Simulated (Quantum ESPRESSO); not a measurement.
**TiS2 (P-3m1): tuning a phonon run for speed**

Wanted: the cheapest sound settings for the phonons of TiS2 (P-3m1).

Calculated with Quantum ESPRESSO 7.5; DFT LDA, scalar-relativistic, plane waves, GBRV ultrasoft pseudopotentials.

The database entry behind the starting cell is an old determination (1949), so it need not match the best structure at ambient conditions.

### 1. Starting point

Symmetry: P-3m1, No. 164, trigonal system. Conventional cell: a = 3.412 Å, b = 3.412 Å, c = 5.695 Å, α = 90.00°, β = 90.00°, γ = 120.00°. Nearest to Ti lie 6 S at 2.43 Å. Nearest to S lie 3 Ti at 2.43 Å. Farther neighbours and most contacts between anions are not listed.

### 2. A first look

A cheap run with smearing and empty bands tells whether the crystal has a gap, which decides between fixed occupations and smearing later on.

Input file probe.in:

```
&CONTROL
  calculation = 'scf'
  prefix      = 'x'
  outdir      = './tmp'
  pseudo_dir  = './pseudo'
  tprnfor     = .true.
  tstress     = .true.
  verbosity   = 'high'
/
&SYSTEM
  ibrav       = 4
  celldm(1)   = 6.44774554
  celldm(3)   = 1.66910903
  nat         = 3
  ntyp        = 2
  ecutwfc     = 40.0
  ecutrho     = 240.0
  occupations = 'smearing'
  smearing    = 'gaussian'
  degauss     = 0.01
/
&ELECTRONS
  conv_thr         = 1.0d-07
  mixing_beta      = 0.7
  electron_maxstep = 100
/
ATOMIC_SPECIES
 Ti     47.8670  Ti.upf
 S      32.0600  S.upf
ATOMIC_POSITIONS crystal
 Ti     0.000000000   0.000000000   0.000000000
 S      0.333333330   0.666666670   0.250000000
 S      0.666666670   0.333333330   0.750000000
K_POINTS automatic
 6 6 4 0 0 0
```

Launch:

```console
OMP_NUM_THREADS=1 mpirun -n 32 pw.x -nk 16 -in probe.in > probe.out
```

What it wrote:

```text
[banners, grids, parts of the stress and lines that vanish by symmetry left out]
Program PWSCF v.7.5
     Parallelization info
     --------------------
[...]
kinetic-energy cutoff     =      40.0000  Ry
     charge density cutoff     =     240.0000  Ry
     scf convergence threshold =      1.0E-07
[...]
Exchange-correlation=  SLA  PZ   NOGX NOGC
                           (   1   1   0   0   0   0   0)
[...]
12 Sym. Ops., with inversion, found
[...]
(     0          1          0      )
                  (     0          0          1      )
[...]
(  0.0000000  1.0000000  0.0000000 )
                  (  0.0000000  0.0000000  1.0000000 )
[...]
(    -1         -1          0      )
                  (     0          0         -1      )
[...]
(    -1          0          0      )
                  (     0          0          1      )
[...]
( -0.8660254 -0.5000000  0.0000000 )
                  (  0.0000000  0.0000000  1.0000000 )
[...]
number of k points=    24  Gaussian smearing, width (Ry)=  0.0100
[...]
End of self-consistent calculation
[...]
the Fermi energy is     7.5599 ev
!    total energy              =    -167.71574962 Ry
[...]
convergence has been achieved in   9 iterations
[...]
atom    1 type  1   force =     0.00000000    0.00000000    0.00000000
     atom    2 type  2   force =     0.00000000    0.00000000   -0.01569077
     atom    3 type  2   force =     0.00000000    0.00000000    0.01569077
[...]
Total force =     0.022190     Total SCF correction =     0.000166
[...]
total   stress  (Ry/bohr**3)                   (kbar)     P=      -62.57
[...]
XML data file, charge density, pseudopotentials, collected wavefunctions

   JOB DONE.
```

Run time: 2.4 s. Hardware: 32 MPI ranks of Arm Neoverse N1, host not shared.

This step gave:

```
volume per atom   : 19.14 Å³
pressure          : -6.257 GPa
gap on the k-mesh : 0 eV
```

No gap opens on this mesh, so smearing is kept; the start stands at -6.3 GPa.

### 3. Relaxing the cell and atoms

The relaxation runs at a cutoff a fifth above that of the response, since stress converges more slowly with the basis than frequencies do. Forces and stress are brought to rest with tight thresholds.

Input file relax.in:

```
&CONTROL
  calculation   = 'vc-relax'
  prefix        = 'x'
  outdir        = './tmp'
  pseudo_dir    = './pseudo'
  tprnfor       = .true.
  tstress       = .true.
  forc_conv_thr = 2.0d-05
  etot_conv_thr = 1.0d-07
  nstep         = 40
/
&SYSTEM
  ibrav       = 4
  celldm(1)   = 6.44774554
  celldm(3)   = 1.66910903
  nat         = 3
  ntyp        = 2
  ecutwfc     = 48
  ecutrho     = 288.0
  occupations = 'smearing'
  smearing    = 'mv'
  degauss     = 0.02
/
&ELECTRONS
  conv_thr         = 1.0d-11
  mixing_beta      = 0.7
  electron_maxstep = 100
/
&IONS
/
&CELL
  press_conv_thr = 0.2
/
ATOMIC_SPECIES
 Ti     47.8670  Ti.upf
 S      32.0600  S.upf
ATOMIC_POSITIONS crystal
 Ti     0.000000000   0.000000000   0.000000000
 S      0.333333330   0.666666670   0.250000000
 S      0.666666670   0.333333330   0.750000000
K_POINTS automatic
 12 12 6 0 0 0
```

Launch:

```console
OMP_NUM_THREADS=1 mpirun -n 32 pw.x -nk 32 -in relax.in > relax.out
```

What it wrote:

```text
[banners, grids, parts of the stress and lines that vanish by symmetry left out]
[banner, memory and clock lines left out]
Program PWSCF v.7.5

[...]
kinetic-energy cutoff     =      48.0000  Ry
     charge density cutoff     =     288.0000  Ry
     scf convergence threshold =      1.0E-11
[...]
energy convergence thresh.=      1.0E-07
     force convergence thresh. =      2.0E-05
     press convergence thresh. =      2.0E-01
     Exchange-correlation=  SLA  PZ   NOGX NOGC
                           (   1   1   0   0   0   0   0)
[...]
12 Sym. Ops., with inversion, found
[...]
number of k points=   100  Marzari-Vanderbilt smearing, width (Ry)=  0.0200
[...]
End of self-consistent calculation
[...]
the Fermi energy is     7.4957 ev
!    total energy              =    -167.71738268 Ry
[...]
convergence has been achieved in  16 iterations
[...]
atom    1 type  1   force =     0.00000000    0.00000000    0.00000000
     atom    2 type  2   force =     0.00000000    0.00000000   -0.01683942
     atom    3 type  2   force =     0.00000000    0.00000000    0.01683942
     Total force =     0.023815     Total SCF correction =     0.000004
[...]
total   stress  (Ry/bohr**3)                   (kbar)     P=      -62.62
[...]
number of bfgs steps    =   0
[...]
CELL_PARAMETERS (alat=  6.44774554)
[...]
ATOMIC_POSITIONS (crystal)
Ti               0.0000000000        0.0000000000        0.0000000000
S                0.3333333300        0.6666666700        0.2484352878
S                0.6666666700        0.3333333300        0.7515647122
[...]
New effective cutoffs (rho, wfc):  294.61   49.11
[...]
End of self-consistent calculation
[...]
the Fermi energy is     7.9337 ev
!    total energy              =    -167.72148224 Ry
[...]
convergence has been achieved in  10 iterations
[...]
atom    1 type  1   force =     0.00000000    0.00000000    0.00000000
     atom    2 type  2   force =     0.00000000    0.00000000    0.00067997
     atom    3 type  2   force =    -0.00000000    0.00000000   -0.00067997
     Total force =     0.000962     Total SCF correction =     0.000007
[...]
total   stress  (Ry/bohr**3)                   (kbar)     P=      -27.14
[...]
number of bfgs steps    =   1
[...]
CELL_PARAMETERS (alat=  6.44774554)
[...]
ATOMIC_POSITIONS (crystal)
Ti               0.0000000000        0.0000000000        0.0000000000
[...]
New effective cutoffs (rho, wfc):  300.26   50.05
[...]
End of self-consistent calculation
[...]
the Fermi energy is     8.2678 ev
!    total energy              =    -167.72245942 Ry
[...]
convergence has been achieved in  11 iterations
[...]
atom    1 type  1   force =     0.00000000    0.00000000    0.00000000
     atom    2 type  2   force =     0.00000000   -0.00000000    0.01121477
     atom    3 type  2   force =    -0.00000000   -0.00000000   -0.01121477
     Total force =     0.015860     Total SCF correction =     0.000000
[...]
total   stress  (Ry/bohr**3)                   (kbar)     P=       -1.35
[...]
number of bfgs steps    =   2
[...]
CELL_PARAMETERS (alat=  6.44774554)
[...]
ATOMIC_POSITIONS (crystal)
[...]
New effective cutoffs (rho, wfc):  301.90   50.33
[...]
Total force =     0.002496     Total SCF correction =     0.000001
[...]
total   stress  (Ry/bohr**3)                   (kbar)     P=       -1.40
[...]
number of bfgs steps    =   8
[...]
the Fermi energy is     8.9616 ev
!    total energy              =    -167.72388671 Ry
[...]
convergence has been achieved in  11 iterations
[...]
Total force =     0.003059     Total SCF correction =     0.000000
[...]
total   stress  (Ry/bohr**3)                   (kbar)     P=       -0.76
[...]
number of bfgs steps    =   9
[...]
the Fermi energy is     9.0111 ev
!    total energy              =    -167.72395309 Ry
[...]
convergence has been achieved in  10 iterations
[...]
Total force =     0.001815     Total SCF correction =     0.000009
[...]
total   stress  (Ry/bohr**3)                   (kbar)     P=       -0.24
[...]
number of bfgs steps    =  10
[...]
New effective cutoffs (rho, wfc):  315.43   52.56
[...]
the Fermi energy is     8.9827 ev
!    total energy              =    -167.72396264 Ry
[...]
convergence has been achieved in   8 iterations
[...]
atom    2 type  2   force =     0.00000000    0.00000000   -0.00042252
     atom    3 type  2   force =    -0.00000000   -0.00000000    0.00042252
     Total force =     0.000598     Total SCF correction =     0.000001
[...]
total   stress  (Ry/bohr**3)                   (kbar)     P=       -0.26
[...]
number of bfgs steps    =  11
[...]
CELL_PARAMETERS (alat=  6.44774554)
[...]
ATOMIC_POSITIONS (crystal)
[...]
New effective cutoffs (rho, wfc):  315.20   52.52
[...]
End of self-consistent calculation
[...]
the Fermi energy is     8.9727 ev
!    total energy              =    -167.72396267 Ry
[...]
convergence has been achieved in   8 iterations
[...]
atom    1 type  1   force =    -0.00000000    0.00000000    0.00000000
     atom    2 type  2   force =    -0.00000000    0.00000000   -0.00001613
     atom    3 type  2   force =     0.00000000   -0.00000000    0.00001613
     Total force =     0.000023     Total SCF correction =     0.000001
[...]
total   stress  (Ry/bohr**3)                   (kbar)     P=       -0.03
[...]
bfgs converged in  13 scf cycles and  12 bfgs steps
[...]
End of BFGS Geometry Optimization
     Final enthalpy           =    -167.7239626721 Ry
     File ./tmp/x.bfgs deleted, as requested
[...]
CELL_PARAMETERS (alat=  6.44774554)
[...]
ATOMIC_POSITIONS (crystal)
[...]
S                0.3333333300        0.6666666700        0.2613507277
S                0.6666666700        0.3333333300        0.7386492723
[...]
Final scf calculation at the relaxed structure.
[...]
kinetic-energy cutoff     =      48.0000  Ry
     charge density cutoff     =     288.0000  Ry
     scf convergence threshold =      2.1E-12
[...]
press convergence thresh. =      2.0E-01
     Exchange-correlation=  SLA  PZ   NOGX NOGC
                           (   1   1   0   0   0   0   0)
[...]
12 Sym. Ops., with inversion, found
[...]
number of k points=   100  Marzari-Vanderbilt smearing, width (Ry)=  0.0200
[...]
End of self-consistent calculation
[...]
the Fermi energy is     8.9727 ev
!    total energy              =    -167.72394523 Ry
[...]
convergence has been achieved in  16 iterations
[...]
atom    1 type  1   force =     0.00000000    0.00000000    0.00000000
     atom    2 type  2   force =    -0.00000000   -0.00000000   -0.00001915
     atom    3 type  2   force =     0.00000000   -0.00000000    0.00001915
     Total force =     0.000027     Total SCF correction =     0.000005
[...]
total   stress  (Ry/bohr**3)                   (kbar)     P=       -0.06
[...]
XML data file, charge density, pseudopotentials, collected wavefunctions
```

Run time: 79 s. Hardware: 32 MPI ranks; 42 min of CPU time.

Step by step:

```
step  energy less that of the first step (eV)  largest force (eV/Å)  pressure (GPa)  volume (Å³)
   1                                   0.0000                0.4330           -6.26        57.42
   2                                  -0.0558                0.0175           -2.71        55.60
   3                                  -0.0691                0.2883           -0.14        54.26
   4                                  -0.0728                0.2668            0.08        53.96
   5                                  -0.0769                0.2037            0.07        53.66
   6                                  -0.0806                0.1094           -0.02        53.25
   7                                  -0.0827                0.0183           -0.11        52.79
   8                                  -0.0841                0.0187           -0.15        52.51
   9                                  -0.0862                0.0454           -0.14        52.17
  10                                  -0.0885                0.0556           -0.08        51.78
  11                                  -0.0894                0.0330           -0.02        51.64
  12                                  -0.0895                0.0109           -0.03        51.74
  13                                  -0.0895                0.0004            0.00        51.78
  14                                  -0.0893                0.0005           -0.01        51.78
```

```
conventional cell, symmetrised  before  after  change
                         a (Å)   3.412  3.314  -2.9 %
                         b (Å)   3.412  3.314  -2.9 %
                         c (Å)   5.695  5.443  -4.4 %
              volume (Å³/atom)   19.14  17.26  -9.8 %
```

The atoms that moved most (Å, as changes of fractional coordinates times the final cell):

```
atom     dx     dy      dz  length
  S3  0.000  0.000  -0.062   0.062
  S2  0.000  0.000   0.062   0.062
```

Final coordinates:

```
CELL_PARAMETERS angstrom
3.31433 0.00000 0.00000
-1.65716 2.87029 0.00000
0.00000 0.00000 5.44265
ATOMIC_POSITIONS crystal
Ti 0.00000 0.00000 0.00000
S 0.33333 0.66667 0.26135
S 0.66667 0.33333 0.73865
```

The last row of the table of steps is pw.x's closing run on a basis chosen anew for the final cell, so its energy can jump.

Read from the output:

* volume per atom: 17.26 Å³
* pressure: -0.005667 GPa

The volume changes by -9.8 % from the cell with which this run began.

### 4. Ground state

Perturbation theory inherits every error of the wavefunctions, so the threshold is set near the limit of the arithmetic. Smearing stays on, as the first look found no gap above 0.3 eV.

Input file scf.in:

```
&CONTROL
  calculation = 'scf'
  prefix      = 'x'
  outdir      = './tmp'
  pseudo_dir  = './pseudo'
  tprnfor     = .true.
  tstress     = .true.
/
&SYSTEM
  ibrav       = 4
  celldm(1)   = 6.26317243
  celldm(3)   = 1.64215748
  nat         = 3
  ntyp        = 2
  ecutwfc     = 40.0
  ecutrho     = 240.0
  occupations = 'smearing'
  smearing    = 'mv'
  degauss     = 0.02
/
&ELECTRONS
  conv_thr         = 1.0d-12
  mixing_beta      = 0.7
  electron_maxstep = 100
/
ATOMIC_SPECIES
 Ti     47.8670  Ti.upf
 S      32.0600  S.upf
ATOMIC_POSITIONS crystal
 Ti     0.000000000   0.000000000   0.000000000
 S      0.333333333   0.666666667   0.261350728
 S      0.666666667   0.333333333   0.738649272
K_POINTS automatic
 12 12 6 0 0 0
```

Launch:

```console
OMP_NUM_THREADS=1 mpirun -n 32 pw.x -nk 32 -in scf.in > scf.out
```

What it wrote:

```text
[banners, grids, parts of the stress and lines that vanish by symmetry left out]
[banner, memory and clock lines left out]
Program PWSCF v.7.5

[...]
kinetic-energy cutoff     =      40.0000  Ry
     charge density cutoff     =     240.0000  Ry
     scf convergence threshold =      1.0E-12
[...]
Exchange-correlation=  SLA  PZ   NOGX NOGC
                           (   1   1   0   0   0   0   0)
[...]
12 Sym. Ops., with inversion, found
[...]
number of k points=   100  Marzari-Vanderbilt smearing, width (Ry)=  0.0200
[...]
End of self-consistent calculation
[...]
the Fermi energy is     8.9728 ev
!    total energy              =    -167.72386963 Ry
[...]
convergence has been achieved in  15 iterations
[...]
atom    1 type  1   force =     0.00000000    0.00000000    0.00000000
     atom    2 type  2   force =     0.00000000    0.00000000   -0.00001094
     atom    3 type  2   force =     0.00000000   -0.00000000    0.00001094
     Total force =     0.000015     Total SCF correction =     0.000000
[...]
total   stress  (Ry/bohr**3)                   (kbar)     P=       -0.12
[...]
XML data file, charge density, pseudopotentials, collected wavefunctions
```

Run time: 6.7 s. Hardware: 32 MPI ranks; 3.5 min of CPU time.

Read from the output:

```
pressure : -0.01200 GPa
```

The cell stands at -0.012 GPa, close enough for phonons.

### 5. Self-consistent run for the response, 32 ranks, 32 pools

Pools split the k-points with little communication; ranks inside a pool split plane waves and need many exchanges.

scf.in is that of step 4.

What it wrote:

```text
[banners, grids, parts of the stress and lines that vanish by symmetry left out]
[banner, memory and clock lines left out]
Program PWSCF v.7.5

[...]
kinetic-energy cutoff     =      40.0000  Ry
     charge density cutoff     =     240.0000  Ry
     scf convergence threshold =      1.0E-12
[...]
Exchange-correlation=  SLA  PZ   NOGX NOGC
                           (   1   1   0   0   0   0   0)
[...]
12 Sym. Ops., with inversion, found
[...]
number of k points=   100  Marzari-Vanderbilt smearing, width (Ry)=  0.0200
[...]
End of self-consistent calculation
[...]
the Fermi energy is     8.9728 ev
!    total energy              =    -167.72386963 Ry
[...]
convergence has been achieved in  15 iterations
[...]
atom    1 type  1   force =     0.00000000    0.00000000    0.00000000
     atom    2 type  2   force =     0.00000000    0.00000000   -0.00001094
     atom    3 type  2   force =     0.00000000   -0.00000000    0.00001094
     Total force =     0.000015     Total SCF correction =     0.000000
[...]
total   stress  (Ry/bohr**3)                   (kbar)     P=       -0.12
[...]
XML data file, charge density, pseudopotentials, collected wavefunctions
```

It took 6.7 s on 32 MPI ranks; 3.5 min of CPU time.

[end of part 1 of 6]

[Host names and launcher messages were left out of these logs when they were recorded.]

[Logs are printed without paths, hosts, clocks, repeated set-up lines and the standing remarks that a program may print on its own settings, such as how far it seeks lower states.]

[Hosts, paths, dates, database ids (printed as entryN), source tags and the programs' standing remarks are cut or masked in the printed files.]
